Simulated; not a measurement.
# Decaying states in the gap of Ag3SBr, part 2 of 3

Wanted: the complex bands of Ag3SBr across its gap.

PBE DFT, plane waves, PAW files (the session's first sound run).

So far, gap on path (eV): step 2 (band edges) 0.350.

## Step 5: Complex bands, plane (100)

Level of this step: PBE DFT, plane waves, PAW files; complex bands by layer matching along the plane's normal.

The same for the (100) plane, at (0, 0), (-0.5, 0.2135) and (0.5, 0), to see how the decay depends on direction.

Input file input.yaml:

```yaml
crystal:
  lattice:
    - [4.825298, 0.0, 0.0]
    - [0.0, 4.9806640149, 0.0]
    - [0.0, 0.2813375079, 4.9136609864]
  atoms:
    - { symbol: Ag, position: [0.0, 0.366752, 0.509745] }
    - { symbol: Ag, position: [0.5, 0.017097, 0.39501] }
    - { symbol: Ag, position: [0.5, 0.607395, 0.985456] }
    - { symbol: S, position: [0.5, 0.510025, 0.495991] }
    - { symbol: Br, position: [0.0, 0.998731, 0.998798] }
kpoints:
  mp_grid: { grid: [5, 5, 5] }
scf:
  occupations: { method: fixed }
hamiltonian:
  xc: pbe
output:
  eigenvalues: true
  transmission:
    leads: [[0, 0]]
    kpoints: [[0.0, 0.0], [-0.5, 0.2135], [0.5, 0.0]]
    e_range: [-1.0, 1.35]
    de: 0.06
```

The run is started by

```sh
> dft run input.yaml --threads 2 --pin off --max-ram 4096MiB --backend cpu --events-out ev --progress --plain --runs-dir out
```

Numbers of over 12 decimals in the logs are rounded to 6 here.

What it wrote:

```text
[...]
Crystal: 5 atoms, lattice volume = 118.091 Å³
Basis set: ecut = 420 eV, 2317 PW (Γ)
Bands: 42, of which v1, the nominal top of the filled ones, is band 35 counted from 1 (34 counted from 0)
Symmetry: 2 space group operations
[...]
k-points: 39 of 125 (time reversal used)
[...]
SCF iter   1: F=—  HF=-26457.593022 eV  |F-HF|=—  |Δ(HF+E_count)|=         —  Δρ=1.58e-3  dr2=3.91e-3  ethr=1.77e-3  ⟨swp⟩=5.5  Hψ=5345  notcnv=0  defer=190
[...]
SCF iter   7: F=-26457.593491 eV  HF=-26457.593491 eV  |F-HF|=1.40e-8  |Δ(HF+E_count)|=   1.79e-7  Δρ=3.11e-6  dr2=1.97e-8  ethr=1.43e-10  ⟨swp⟩=9.6  Hψ=5683  notcnv=0
SCF 1 converged in 7 iterations: F = -26457.593491 eV  dr2 = 1.97e-8
[...]
transmission: 8 of 24 steps passed
transmission: 16 of 24 steps passed
transmission: 24 of 24 steps passed
SCF converged after 7 iterations
Free energy (F): -26457.593491 eV
[...]
Internal energy: -26457.593491 eV  (E = F + TS)
E sigma→0 (E₀):  -26457.593491 eV
Fermi energy:    8.162666 eV
[...]
--- Band table (eV; the first three rows and the last of 39) ---
  k-point 0: bands = [... 31 lower, 6.3548, 7.2934, 7.4551, 7.4915, 8.5411, 10.6807, 11.1678, 15.7088, ... 3 higher]
  k-point 1: bands = [... 31 lower, 6.2938, 6.8212, 7.4672, 7.5960, 9.4196, 11.1929, 11.5109, 14.7475, ... 3 higher]
  k-point 2: bands = [... 31 lower, 6.7501, 6.7988, 7.3350, 7.5114, 10.6297, 11.5948, 12.2983, 13.6623, ... 3 higher]
  k-point 38: bands = [... 31 lower, 6.4698, 7.0783, 7.6528, 7.8881, 11.2307, 11.4695, 12.9008, 13.5690, ... 3 higher]
--- Transmission ---
  basis      : 217 plane waves across, 8 finite elements along
  points     : 3, as listed
[...]
crystal 0  : Ag3Br1S1, at the sites [0, 0], period 4.9137 Å: whole cells are its period
[...]
channels       : 0.000000e0 a spin
[...]
slowest decay  : 0.0894 /Å at (0.0000, 0.0000)
```

Wall time 1.7 min (2 threads of Arm Neoverse N1, shared host); peak memory 0.58 GiB; 2.7 min of CPU time.

Numbers from this step:

```
decay constant at the filling level, zone centre          : 0.08936 Å⁻¹
decay constant at the filling level, slowest listed point : 0.0894 Å⁻¹
```

K parallel (0, 0); values up to 1.5 1/Å, a degenerate pair printed once or twice; energies at which all values exceed this have no row. Im kz of the slowest decaying states against energy, zero at the highest filled level on the SCF mesh:

| energy (eV) | decay 1 (Å⁻¹) | decay 2 (Å⁻¹) | decay 3 (Å⁻¹) | decay 4 (Å⁻¹) |
| --- | --- | --- | --- | --- |
| -1.000 | 0.0992 | 0.310 | 0.335 | 0.465 |
| -0.880 | 0.282 | 0.323 | 0.469 | 0.648 |
| -0.820 | 0.0329 | 0.252 | 0.315 | 0.475 |
| -0.700 | 0.119 | 0.292 | 0.460 | 0.491 |
| -0.640 | 0.275 | 0.316 | 0.500 | 0.715 |
| -0.520 | 0.145 | 0.223 | 0.416 | 0.517 |
| -0.460 | 0.196 | 0.215 | 0.443 | 0.526 |
| -0.340 | 0.165 | 0.291 | 0.481 | 0.542 |
| -0.280 | 0.156 | 0.315 | 0.496 | 0.550 |
| -0.160 | 0.143 | 0.350 | 0.520 | 0.565 |
| -0.040 | 0.129 | 0.375 | 0.539 | 0.579 |
| 0.020 | 0.121 | 0.386 | 0.547 | 0.586 |
| 0.140 | 0.102 | 0.403 | 0.561 | 0.599 |
| 0.200 | 0.0894 | 0.410 | 0.568 | 0.606 |
| 0.320 | 0.0527 | 0.423 | 0.579 | 0.618 |
| 0.380 | 0.429 | 0.584 | 0.624 | 0.864 |
| 0.500 | 0.438 | 0.593 | 0.635 | 0.871 |
| 0.620 | 0.446 | 0.601 | 0.646 | 0.879 |
| 0.680 | 0.450 | 0.604 | 0.651 | 0.884 |
| 0.800 | 0.456 | 0.610 | 0.662 | 0.896 |
| 0.860 | 0.459 | 0.613 | 0.667 | 0.903 |
| 0.980 | 0.434 | 0.493 | 0.618 | 0.677 |
| 1.040 | 0.405 | 0.527 | 0.620 | 0.681 |
| 1.160 | 0.370 | 0.569 | 0.623 | 0.691 |
| 1.220 | 0.357 | 0.586 | 0.625 | 0.695 |
| 1.340 | 0.333 | 0.616 | 0.627 | 0.703 |

K parallel (0, 0). The Re kz of states that move upwards by energy, zero at the highest filled level on the SCF mesh:

| energy (eV) | channel 1 (Å⁻¹) | channel 2 (Å⁻¹) |
| --- | --- | --- |
| -1.000 | -0.0788 | - |
| -0.940 | -0.0526 | - |
| -0.820 | -0.501 | - |
| -0.760 | -0.414 | - |
| -0.700 | -0.273 | 0.0187 |
| -0.580 | -0.327 | 0.164 |
| -0.520 | - | - |
| -0.460 | - | - |
| -0.340 | - | - |
| -0.280 | - | - |
| -0.220 | - | - |
| -0.100 | - | - |
| -0.040 | - | - |
| 0.020 | - | - |
| 0.140 | - | - |
| 0.200 | - | - |
| 0.320 | - | - |
| 0.380 | 0.00892 | - |
| 0.440 | 0.0559 | - |
| 0.560 | 0.0988 | - |
| 0.620 | 0.116 | - |
| 0.680 | 0.131 | - |
| 0.800 | 0.160 | - |
| 0.860 | 0.173 | - |
| 0.920 | 0.186 | - |
| 1.040 | 0.211 | - |
| 1.100 | 0.224 | - |
| 1.160 | 0.236 | - |
| 1.280 | 0.260 | - |
| 1.340 | 0.272 | - |

K parallel (-0.5, 0.2135); values up to 1.5 1/Å, a degenerate pair printed once or twice; energies at which all values exceed this have no row. Table of Im kz of the slowest decaying states by energy, zero at the highest filled level on the SCF mesh:

| energy (eV) | decay 1 (Å⁻¹) | decay 2 (Å⁻¹) | decay 3 (Å⁻¹) | decay 4 (Å⁻¹) |
| --- | --- | --- | --- | --- |
| -1.000 | 0.0685 | 0.0894 | 0.211 | 0.381 |
| -0.880 | 0.106 | 0.234 | 0.382 | 0.650 |
| -0.760 | 0.102 | 0.241 | 0.375 | 0.660 |
| -0.640 | 0.0749 | 0.234 | 0.378 | 0.671 |
| -0.520 | 0.209 | 0.424 | 0.683 | 0.723 |
| -0.400 | 0.140 | 0.157 | 0.483 | 0.695 |
| -0.280 | 0.215 | 0.272 | 0.552 | 0.689 |
| -0.160 | 0.264 | 0.344 | 0.596 | 0.641 |
| -0.040 | 0.300 | 0.398 | 0.545 | 0.683 |
| 0.020 | 0.315 | 0.419 | 0.528 | 0.697 |
| 0.080 | 0.0984 | 0.328 | 0.438 | 0.513 |
| 0.200 | 0.174 | 0.353 | 0.467 | 0.490 |
| 0.260 | 0.199 | 0.365 | 0.479 | 0.481 |
| 0.380 | 0.239 | 0.387 | 0.466 | 0.497 |
| 0.500 | 0.270 | 0.408 | 0.454 | 0.510 |
| 0.620 | 0.298 | 0.429 | 0.444 | 0.520 |
| 0.740 | 0.322 | 0.435 | 0.450 | 0.527 |
| 0.860 | 0.346 | 0.426 | 0.467 | 0.532 |
| 0.980 | 0.372 | 0.418 | 0.471 | 0.535 |
| 1.100 | 0.403 | 0.410 | 0.457 | 0.537 |
| 1.220 | 0.402 | 0.416 | 0.450 | 0.538 |
| 1.340 | 0.368 | 0.394 | 0.495 | 0.537 |

K parallel (0.5, 0); values up to 1.5 1/Å, a degenerate pair printed once or twice; energies at which all values exceed this have no row. Im kz of the slowest decaying states against energy, zero at the highest filled level on the SCF mesh:

| energy (eV) | decay 1 (Å⁻¹) | decay 2 (Å⁻¹) | decay 3 (Å⁻¹) | decay 4 (Å⁻¹) |
| --- | --- | --- | --- | --- |
| -1.000 | 0.0301 | 0.224 | 0.460 | 0.765 |
| -0.880 | 0.256 | 0.556 | 0.693 | 0.710 |
| -0.760 | 0.278 | 0.601 | 0.640 | 0.672 |
| -0.640 | 0.294 | 0.549 | 0.640 | 0.695 |
| -0.520 | 0.302 | 0.525 | 0.612 | 0.730 |
| -0.400 | 0.301 | 0.513 | 0.584 | 0.755 |
| -0.280 | 0.0932 | 0.283 | 0.505 | 0.557 |
| -0.160 | 0.150 | 0.195 | 0.501 | 0.532 |
| -0.040 | 0.186 | 0.234 | 0.497 | 0.509 |
| 0.020 | 0.200 | 0.271 | 0.496 | 0.499 |
| 0.080 | 0.212 | 0.300 | 0.490 | 0.494 |
| 0.200 | 0.232 | 0.344 | 0.477 | 0.492 |
| 0.260 | 0.241 | 0.362 | 0.471 | 0.490 |
| 0.380 | 0.255 | 0.394 | 0.463 | 0.488 |
| 0.500 | 0.266 | 0.421 | 0.456 | 0.485 |
| 0.620 | 0.274 | 0.446 | 0.449 | 0.482 |
| 0.740 | 0.281 | 0.441 | 0.470 | 0.478 |
| 0.860 | 0.286 | 0.431 | 0.474 | 0.494 |
| 0.980 | 0.288 | 0.420 | 0.470 | 0.520 |
| 1.100 | 0.290 | 0.407 | 0.465 | 0.546 |
| 1.220 | 0.290 | 0.391 | 0.460 | 0.477 |
| 1.340 | 0.288 | 0.372 | 0.422 | 0.455 |

At the listed wavevectors the last open channel is at +0.02 eV and the next at +0.38 eV on the grid. At +0.20 eV, the grid energy nearest the filling level (the middle of the gap on the SCF mesh), the slowest state at the listed wavevectors decays with κ = 0.0894 Å⁻¹, its amplitude falling by e over 11 Å; the first such run, plane (001), gave 0.0735 Å⁻¹.

## Step 6: Band edges at another level, cutoff 960 eV

This step: PBE DFT, plane waves, norm-conserving files.

The edges again with norm-conserving files, at the same atoms. Against that run the cutoff is 960 eV against 420.

Input file input.yaml:

```yaml
crystal:
  lattice:
    - [4.9217085532, 0.0, 0.0]
    - [0.0, 4.825298, 0.0]
    - [-0.2847075536, 0.0, 4.9725200491]
  atoms:
    - { symbol: Ag, position: [0.509745, 0.0, 0.633248] }
    - { symbol: Ag, position: [0.39501, 0.5, 0.982903] }
    - { symbol: Ag, position: [0.985456, 0.5, 0.392605] }
    - { symbol: S, position: [0.495991, 0.5, 0.489975] }
    - { symbol: Br, position: [0.998798, 0.0, 0.001269] }
kpoints:
  mp_grid: { grid: [5, 5, 5] }
  band_path: { path: [VBM, CBM], npoints: 30 }
scf:
  occupations: { method: fixed }
hamiltonian:
  xc: pbe
  pseudopotentials: { kind: nc }
output:
  eigenvalues: true
```

What it wrote:

```text
[...]
Crystal: 5 atoms, lattice volume = 118.091 Å³
Basis set: ecut = 960 eV, 7995 PW (Γ)
Bands: 42, of which v1, the nominal top of the filled ones, is band 35 counted from 1 (34 counted from 0)
Symmetry: 2 space group operations
[...]
k-points: 39 of 125 (time reversal used)
[...]
SCF iter   1: F=—  HF=-13478.462145 eV  |F-HF|=—  |Δ(HF+E_count)|=         —  Δρ=2.87e-2  dr2=1.81e0  ethr=3.10e-3  ⟨swp⟩=5.0  Hψ=5898  notcnv=0  defer=167
[...]
SCF iter   9: F=-13478.019777 eV  HF=-13478.019777 eV  |F-HF|=3.21e-8  |Δ(HF+E_count)|=   1.11e-7  Δρ=7.64e-6  dr2=5.76e-8  ethr=1.43e-10  ⟨swp⟩=11.4  Hψ=7828  notcnv=0
SCF 1 converged in 9 iterations: F = -13478.019777 eV  dr2 = 5.76e-8
NSCF: frozen V_eff on 80 k-points
[...]
SCF converged after 9 iterations
Free energy (F): -13478.019777 eV
[...]
Internal energy: -13478.019777 eV  (E = F + TS)
E sigma→0 (E₀):  -13478.019777 eV
Fermi energy:    8.212233 eV
[...]
--- Band table (eV; the first three rows and the last of 39) ---
  k-point 0: bands = [... 31 lower, 6.4076, 7.3434, 7.5046, 7.5417, 8.5900, 10.7336, 11.2209, 15.7614, ... 3 higher]
  k-point 1: bands = [... 31 lower, 6.4317, 7.0063, 7.3679, 7.5713, 9.6270, 11.1975, 11.4688, 14.7241, ... 3 higher]
  k-point 2: bands = [... 31 lower, 6.8715, 6.9198, 7.2012, 7.5687, 10.8812, 11.6467, 12.2549, 13.4172, ... 3 higher]
  k-point 38: bands = [... 31 lower, 6.6015, 6.7616, 7.6573, 8.1241, 11.2401, 11.9484, 13.0603, 13.2299, ... 3 higher]
```

The job ended after 6.7 min (2 threads; peak memory 0.89 GiB; 13 min of CPU time).

Numbers from this step:

| Property | Result |
| --- | --- |
| free energy | -13478.0198 eV |
| Fermi energy | 8.212 eV |
| gap on the k-mesh | 0.3778 eV |
| gap on path | 0.3488 eV, by band count; negative where bands overlap |
| direct gap on path | 1.041 eV |

Electronic bands along the path, in eV, zero at the Fermi level (highest filled level under fixed occupations); # counts the bands kept:

| point | #18 | #19 | #20 | #21 | #22 | #23 | #24 | #25 |
| --- | --- | --- | --- | --- | --- | --- | --- | --- |
| VBM | -1.77 | -1.61 | -0.69 | 0.03 | 3.12 | 3.68 | 4.40 | 4.95 |
| halfway | -1.59 | -1.30 | -1.15 | -0.20 | 1.80 | 3.16 | 4.21 | 5.74 |
| CBM | -1.80 | -0.87 | -0.71 | -0.67 | 0.38 | 2.52 | 3.01 | 7.55 |

The searched edges give 0.349 eV, under the 0.378 eV of the mesh, which misses an edge.

## Step 7: Complex bands at another level, cutoff 960 eV

This step: PBE DFT, plane waves, norm-conserving files; complex bands by layer matching along the plane's normal.

The complex bands at that level, over its own gap, at (0, 0) and (-0.2448, -0.5).

Input file input.yaml:

```yaml
crystal:
  lattice:
    - [4.9217085532, 0.0, 0.0]
    - [0.0, 4.825298, 0.0]
    - [0.2847075536, 0.0, 4.9725200491]
  atoms:
    - { symbol: Ag, position: [0.490255, 0.0, 0.633248] }
    - { symbol: Ag, position: [0.60499, 0.5, 0.982903] }
    - { symbol: Ag, position: [0.014544, 0.5, 0.392605] }
    - { symbol: S, position: [0.504009, 0.5, 0.489975] }
    - { symbol: Br, position: [0.001202, 0.0, 0.001269] }
kpoints:
  mp_grid: { grid: [5, 5, 5] }
scf:
  occupations: { method: fixed }
hamiltonian:
  xc: pbe
  pseudopotentials: { kind: nc }
output:
  eigenvalues: true
  transmission:
    leads: [[0, 0]]
    kpoints: [[0.0, 0.0], [-0.2448, -0.5]]
    e_range: [-1.0, 1.35]
    de: 0.05
```

What it wrote:

```text
[...]
Crystal: 5 atoms, lattice volume = 118.091 Å³
Basis set: ecut = 960 eV, 7995 PW (Γ)
Bands: 42, of which v1, the nominal top of the filled ones, is band 35 counted from 1 (34 counted from 0)
Symmetry: 2 space group operations
[...]
k-points: 39 of 125 (time reversal used)
[...]
SCF iter   1: F=—  HF=-13478.462619 eV  |F-HF|=—  |Δ(HF+E_count)|=         —  Δρ=2.87e-2  dr2=1.81e0  ethr=3.10e-3  ⟨swp⟩=5.0  Hψ=5876  notcnv=0  defer=167
[...]
SCF iter   9: F=-13478.019777 eV  HF=-13478.019777 eV  |F-HF|=6.56e-9  |Δ(HF+E_count)|=   2.84e-8  Δρ=6.63e-6  dr2=5.76e-8  ethr=1.43e-10  ⟨swp⟩=9.5  Hψ=7975  notcnv=0
SCF 1 converged in 9 iterations: F = -13478.019777 eV  dr2 = 5.76e-8
transmission: 13 of 26 steps passed
transmission: 26 of 26 steps passed
SCF converged after 9 iterations
Free energy (F): -13478.019777 eV
[...]
Internal energy: -13478.019777 eV  (E = F + TS)
E sigma→0 (E₀):  -13478.019777 eV
Fermi energy:    8.212218 eV
[...]
--- Band table (eV; the first three rows and the last of 39) ---
  k-point 0: bands = [... 31 lower, 6.4076, 7.3434, 7.5046, 7.5417, 8.5900, 10.7336, 11.2209, 15.7614, ... 3 higher]
  k-point 1: bands = [... 31 lower, 6.4317, 7.0063, 7.3679, 7.5712, 9.6269, 11.1975, 11.4688, 14.7241, ... 3 higher]
  k-point 2: bands = [... 31 lower, 6.8715, 6.9198, 7.2012, 7.5687, 10.8812, 11.6467, 12.2549, 13.4172, ... 3 higher]
  k-point 38: bands = [... 31 lower, 6.5646, 7.0313, 7.7699, 7.8955, 11.2428, 12.0361, 12.9761, 13.1308, ... 3 higher]
--- Transmission ---
  basis      : 485 plane waves across, 13 finite elements along
  points     : 2, as listed
[...]
crystal 0  : Ag3S1Br1, at the sites [0, 0], period 4.9725 Å: whole cells are its period
[...]
channels       : 0.000000e0 a spin
[...]
slowest decay  : 0.0734 /Å at (0.0000, 0.0000)
```

The job ended after 15 min (2 threads; peak memory 1.9 GiB).

This step gave:

- level to which the leads are filled: 0.1889 eV from the Fermi level
- decay constant at the filling level, zone centre: 0.07339 Å⁻¹
- decay constant at the filling level, slowest listed point: 0.0734 Å⁻¹

K parallel (0, 0); values up to 1.5 1/Å, a degenerate pair printed once or twice; energies at which all values exceed this have no row. Im kz of the slowest decaying states against energy, zero at the highest filled level on the SCF mesh:

| energy (eV) | decay 1 (Å⁻¹) | decay 2 (Å⁻¹) | decay 3 (Å⁻¹) | decay 4 (Å⁻¹) |
| --- | --- | --- | --- | --- |
| -1.000 | 0.175 | 0.402 | 0.488 | 0.522 |
| -0.900 | 0.191 | 0.338 | 0.433 | 0.536 |
| -0.750 | 0.175 | 0.280 | 0.297 | 0.552 |
| -0.650 | 0.0576 | 0.346 | 0.560 | 1.04 |
| -0.550 | 0.0846 | 0.248 | 0.391 | 0.568 |
| -0.400 | 0.102 | 0.350 | 0.438 | 0.579 |
| -0.300 | 0.106 | 0.389 | 0.461 | 0.587 |
| -0.200 | 0.106 | 0.419 | 0.480 | 0.595 |
| -0.050 | 0.101 | 0.453 | 0.503 | 0.608 |
| 0.000 | 0.0974 | 0.462 | 0.510 | 0.612 |
| 0.050 | 0.0931 | 0.471 | 0.516 | 0.616 |
| 0.200 | 0.0734 | 0.493 | 0.531 | 0.628 |
| 0.300 | 0.0505 | 0.506 | 0.540 | 0.635 |
| 0.400 | 0.517 | 0.548 | 0.643 | 1.01 |
| 0.550 | 0.531 | 0.559 | 0.653 | 1.02 |
| 0.650 | 0.540 | 0.565 | 0.660 | 1.02 |
| 0.750 | 0.547 | 0.571 | 0.666 | 1.02 |
| 0.900 | 0.503 | 0.556 | 0.655 | 0.676 |
| 1.000 | 0.468 | 0.562 | 0.683 | 0.701 |
| 1.100 | 0.441 | 0.566 | 0.690 | 0.737 |
| 1.250 | 0.407 | 0.572 | 0.701 | 0.784 |
| 1.350 | 0.386 | 0.575 | 0.709 | 0.811 |

K parallel (0, 0). The Re kz of states that move upwards by energy, zero at the highest filled level on the SCF mesh:

| energy (eV) | channel 1 (Å⁻¹) | channel 2 (Å⁻¹) |
| --- | --- | --- |
| -1.000 | -0.494 | -0.136 |
| -0.900 | -0.369 | -0.0746 |
| -0.800 | -0.117 | - |
| -0.650 | -0.542 | 0.197 |
| -0.550 | - | - |
| -0.450 | - | - |
| -0.350 | - | - |
| -0.200 | - | - |
| -0.100 | - | - |
| 0.000 | - | - |
| 0.100 | - | - |
| 0.250 | - | - |
| 0.350 | - | - |
| 0.450 | 0.0513 | - |
| 0.550 | 0.0819 | - |
| 0.700 | 0.117 | - |
| 0.800 | 0.138 | - |
| 0.900 | 0.158 | - |
| 1.000 | 0.177 | - |
| 1.150 | 0.204 | - |
| 1.250 | 0.223 | - |
| 1.350 | 0.241 | - |

K parallel (-0.2448, -0.5); values up to 1.5 1/Å, a degenerate pair printed once or twice; energies at which all values exceed this have no row. Table of Im kz of the slowest decaying states by energy, zero at the highest filled level on the SCF mesh:

| energy (eV) | decay 1 (Å⁻¹) | decay 2 (Å⁻¹) | decay 3 (Å⁻¹) | decay 4 (Å⁻¹) |
| --- | --- | --- | --- | --- |
| -1.000 | 0.0669 | 0.144 | 0.322 | 0.344 |
| -0.800 | 0.211 | 0.278 | 0.313 | 0.726 |
| -0.600 | 0.187 | 0.242 | 0.245 | 0.758 |
| -0.400 | 0.128 | 0.208 | 0.352 | 0.781 |
| -0.200 | 0.260 | 0.296 | 0.426 | 0.799 |
| 0.000 | 0.327 | 0.342 | 0.488 | 0.810 |
| 0.200 | 0.180 | 0.376 | 0.376 | 0.545 |
| 0.400 | 0.249 | 0.404 | 0.415 | 0.579 |
| 0.600 | 0.294 | 0.429 | 0.448 | 0.589 |
| 0.800 | 0.331 | 0.452 | 0.477 | 0.589 |
| 1.000 | 0.365 | 0.459 | 0.501 | 0.579 |
| 1.200 | 0.409 | 0.427 | 0.521 | 0.553 |

At the listed wavevectors the last open channel is at +0.00 eV and the next at +0.40 eV on the grid. At +0.20 eV, the grid energy nearest the filling level (the middle of the gap on the SCF mesh), the slowest state at the listed wavevectors decays with κ = 0.0734 Å⁻¹, its amplitude falling by e over 14 Å; the first such run, plane (001), gave 0.0735 Å⁻¹ over as many of its listed wavevectors.

[end of part 2 of 3]

[Logs are printed without paths, hosts, clocks, repeated set-up lines and the standing remarks that a program may print on its own settings, such as how far it seeks lower states.]

[Hosts, paths, dates, database ids (printed as entryN), source tags and the programs' standing remarks are cut or masked in the printed files.]
